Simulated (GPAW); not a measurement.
# In-plane electronic dielectric constant of CaCu₂S₂ from Penn's one-gap model

The electronic dielectric constant of CaCu₂S₂ sets its refractive index below the gap and the fast part of the screening around charged defects. Before I use a computed value, I want to know whether the electron density and one energy read off the absorption spectrum lead to the same size. The field lies in the $xy$ plane, where trigonal symmetry makes all directions equivalent.

## From the spectrum to one oscillator

I start from the Kramers-Kronig relation,

$$\varepsilon_1(\omega)=1+\frac{2}{\pi}\,\mathrm{P}\!\int_0^\infty\frac{\omega'\varepsilon_2(\omega')}{\omega'^2-\omega^2}\,d\omega' .$$

At zero frequency it gives

$$\varepsilon_1(0)=1+\frac{2}{\pi}\int_0^\infty\frac{\varepsilon_2(\omega)}{\omega}\,d\omega .$$

Far above all transitions the electrons respond as free ones, $\varepsilon_1\to1-\omega_p^2/\omega^2$ with $\omega_p^2=ne^2/\varepsilon_0m_0$. Comparing the $1/\omega^2$ terms gives the f-sum rule,

$$\int_0^\infty\omega\,\varepsilon_2\,d\omega=\frac{\pi}{2}\,\omega_p^2 .$$

Now comes the drastic approximation: all the strength sits at one energy $E_P$. The sum rule then fixes $\varepsilon_2=(\pi\hbar\omega_p^2/2E_P)\,\delta(\omega-E_P/\hbar)$, and the static integral becomes

$$\varepsilon=1+\left(\frac{\hbar\omega_p}{E_P}\right)^2 .$$

## Penn's factor

Penn's model replaces the zone boundary by a sphere of radius $k_F$. A state $\mathbf k$ mixes only with $\mathbf k-\mathbf G$, where $\mathbf G=2k_F\hat{\mathbf k}$, through a matrix element $E_P/2$. The free-electron energies differ by $4E_F(1-k/k_F)$. With $x=E_P/4E_F$ and $k/k_F=1-xt$, the two bands are split by $W=E_P\sqrt{1+t^2}$.

The momentum matrix element between them is $\hbar k_FE_P/W$ along $\hat{\mathbf k}$. Averaging its square over directions gives a factor 1/3, and dividing the momentum element by $m_0W/\hbar$ turns it into a dipole length:

$$\langle|x_{cv}|^2\rangle=\frac{\hbar^2}{m_0}\,\frac{2E_FE_P^2}{3W^4}.$$

Each electron has the static polarisability $2e^2|x_{cv}|^2/W$. Averaged over the filled sphere, this gives

$$\varepsilon-1=(\hbar\omega_p)^2\,\frac{4E_FE_P^2}{3}\left\langle W^{-5}\right\rangle=\left(\frac{\hbar\omega_p}{E_P}\right)^2\int_0^{1/x}\frac{(1-xt)^2}{(1+t^2)^{5/2}}\,dt .$$

The usual factor follows if the weight $(1+t^2)^{-5/2}$ is replaced by 1 up to $t=1$ and by zero beyond:

$$A=\int_0^1(1-xt)^2\,dt=1-x+\frac{x^2}{3}.$$

This is generous. For small $x$ the upper limit can go to infinity, and $t=\tan u$ gives 2/3, 1/3 and 1/3 for the integrals with $1$, $t$ and $t^2$. The full integral is therefore $\tfrac23(1-x+x^2/2)$, about a third below $A$, because much of the strength lies above the gap edge. I keep $A$ for the estimate, since it is the form in common use, and return to the difference below.

## The numbers

The cell is a measured one; starting structures of one or more of the runs came from the Crystallography Open Database. I count the s and p valence electrons and leave out the filled Cu d shell, as the simple model does.

| quantity | symbol | value | unit | origin |
| --- | --- | --- | --- | --- |
| volume of the cell | $V$ | 87.69 | Å³ | from the cell |
| valence electrons in the cell: 2 Cu × 1 + 1 Ca × 2 + 2 S × 6 (filled d shells not counted) | $N$ | 16 | – | counted from the periodic table |
| origin of the cell | $\text{cell}$ | measured (diffraction) | – | structure |
| k-point mesh of the calculation | $\mathbf{k}$ | 12×12×6 | – | setting of the run |
| Lorentzian broadening of the spectrum | $\eta$ | 0.1 | eV | setting of the run |
| photon energy of the highest peak of ε₂ (field in the xy plane) | $E_2$ | 3.468 | eV | computed [1] |
| least direct gap | $E_{g}^{dir}$ | 0.9703 | eV | computed [2] |
| electronic dielectric constant, sum over all computed transitions (field in the xy plane) | $\varepsilon_\infty$ | 9.048 | – | computed [1] |

[1] Computed: GPAW 26.7.0, DFT, LDA, plane-wave PAW (GPAW data sets), scalar-relativistic, linear-response TDDFT, optical limit.

[2] Computed: GPAW 26.7.0, DFT, LDA, plane-wave PAW (GPAW data sets), scalar-relativistic, bands on a dense mesh at fixed density.

Constants: $\hbar^2/2m_0$ = 3.81 eV Å²; $e^2/4\pi\varepsilon_0$ = 14.4 eV Å.

The electron density is

$$n=\frac{N}{V}=\frac{16}{87.69\ \text{Å}^3}=0.1825\ \text{Å}^{-3}.$$

The plasma energy follows from $\omega_p^2=ne^2/\varepsilon_0m_0$:

$$\hbar\omega_p=\sqrt{8\pi n\,\frac{e^2}{4\pi\varepsilon_0}\,\frac{\hbar^2}{2m_0}}=\sqrt{4.587\ \text{Å}^{-3}\times14.4\ \text{eV Å}\times3.81\ \text{eV Å}^2}=15.86\ \text{eV}.$$

Filling a sphere with two electrons per wavevector gives $n=k_F^3/3\pi^2$, so

$$k_F=(3\pi^2\times0.1825\ \text{Å}^{-3})^{1/3}=1.755\ \text{Å}^{-1},$$

$$E_F=\frac{\hbar^2k_F^2}{2m_0}=3.81\ \text{eV Å}^2\times(1.755\ \text{Å}^{-1})^2=11.73\ \text{eV}.$$

For the average gap I take the highest peak of the computed $\varepsilon_2$, $E_2$, as if most of the strength were gathered there:

$$x=\frac{E_2}{4E_F}=\frac{3.468}{4\times11.73}=0.07391,$$

$$A=1-0.07391+\frac{0.07391^2}{3}=0.9279.$$

The one-oscillator formula and Penn's formula then give

$$\varepsilon_{1\mathrm{osc}}=1+\left(\frac{15.86}{3.468}\right)^2=21.91,$$

$$\varepsilon_{\mathrm{Penn}}=1+0.9279\left(\frac{15.86}{3.468}\right)^2=20.41.$$

Next I turn the one-oscillator formula round and ask which gap returns the computed dielectric constant:

$$E_P=\frac{\hbar\omega_p}{\sqrt{\varepsilon_\infty-1}}=\frac{15.86\ \text{eV}}{\sqrt{9.048-1}}=5.591\ \text{eV}.$$

This is 5.591/0.9703 = 5.76 times the least direct gap. Keeping $A$ in the inversion lowers it a little: near this energy $x$ is about 0.11 and $A$ about 0.89, and the factor $\sqrt A$ brings the Penn gap to roughly 5.3 eV.

| quantity | by hand | reference | unit | hand value less reference |
| --- | --- | --- | --- | --- |
| dielectric constant by Penn's model, against the sum over all computed transitions (independent particles, no local fields) | 20.41 | 9.048 (a) | – | +11.4 (+126 %) |
| dielectric constant by Penn's model, against the RPA with local fields | 20.41 | 8.410 (a) | – | +12.0 (+143 %) |
| average gap against the position of the highest ε₂ peak | 5.591 | 3.468 (a) | eV | +2.12 (+61 %) |

(a) Full calculation, as in [1].

## Weighing the miss

Penn's estimate is more than twice the computed value. The fair reference is the independent-particle sum, 9.048, because the model has no local fields either; including them lowers the reference by only about 0.64. Peak and reference come from the same LDA band structure, so the miss concerns the one-gap shape of the spectrum and not the functional. The gap comparison is the same miss seen through $\varepsilon-1\propto E_P^{-2}$, not a second test.

- **The factor $A$.** The derivation shows that the full integral takes about a third off $\varepsilon-1$. That removes somewhat more than half of the excess and leaves an estimate near 14.
- **Deep electrons.** Four of the sixteen electrons are S 3s. They are bound deeply and respond little at low frequency. Dropping them altogether would take off a further quarter of $\varepsilon-1$, so I argue that they account for a good part of what remains.
- **The peak position.** With 0.1 eV broadening on a finite mesh, the highest point of $\varepsilon_2$ can shift by some tenths of an eV. A shift of 0.3 eV changes $\varepsilon-1$ by roughly a fifth at most, which is too little to explain the miss.
- **The omitted shells.** The twenty Cu 3d electrons and the Ca 3p shell also respond, and leaving them out makes the estimate smaller. Counting the d electrons in full would more than double $(\hbar\omega_p)^2$ and worsen the miss.

## What this says about CaCu₂S₂

The model suits a crystal whose sp electrons absorb mainly in one strong band. In CaCu₂S₂ the highest peak marks only the lower part of a broad spectrum, so its position cannot stand for the average gap. The inverted gap, roughly 5.3 eV with $A$ and 5.591 eV without it, reproduces the full calculation by construction and predicts nothing by itself.

Nor is it a strict mean transition energy. It would be one, the root mean square of $\hbar\omega$ with weight $\varepsilon_2/\omega$, if $N$ counted every electron that absorbs. In copper(I) sulfides the Cu 3d states lie shallow and mix with S 3p, so the division into sixteen active electrons and an inert rest is itself weak. With the d electrons counted, the same dielectric constant would call for a one-oscillator gap half as large again.

For screening or refraction I would therefore use the computed dielectric constant and not the Penn value from the peak. My estimate does not test how close that computed constant is to the real crystal's.

Measured cost of this study's runs, whether or not they are used above (GPAW, LDA, CaCu2S2, 5 atoms, cutoff 500 eV), all on 1 thread of Arm Neoverse V2, shared host:

| run | k-mesh | local-field cutoff | wall time |
| --- | --- | --- | --- |
| SCF | 9×9×4 | – | 57 s |
| states at fixed density | 12×12×6 | – | 4.8 min |
| dielectric function | 12×12×6 | 30 eV | 46 s |

Each time is that of one step. Some steps read the files of earlier runs, which need not all be listed here.
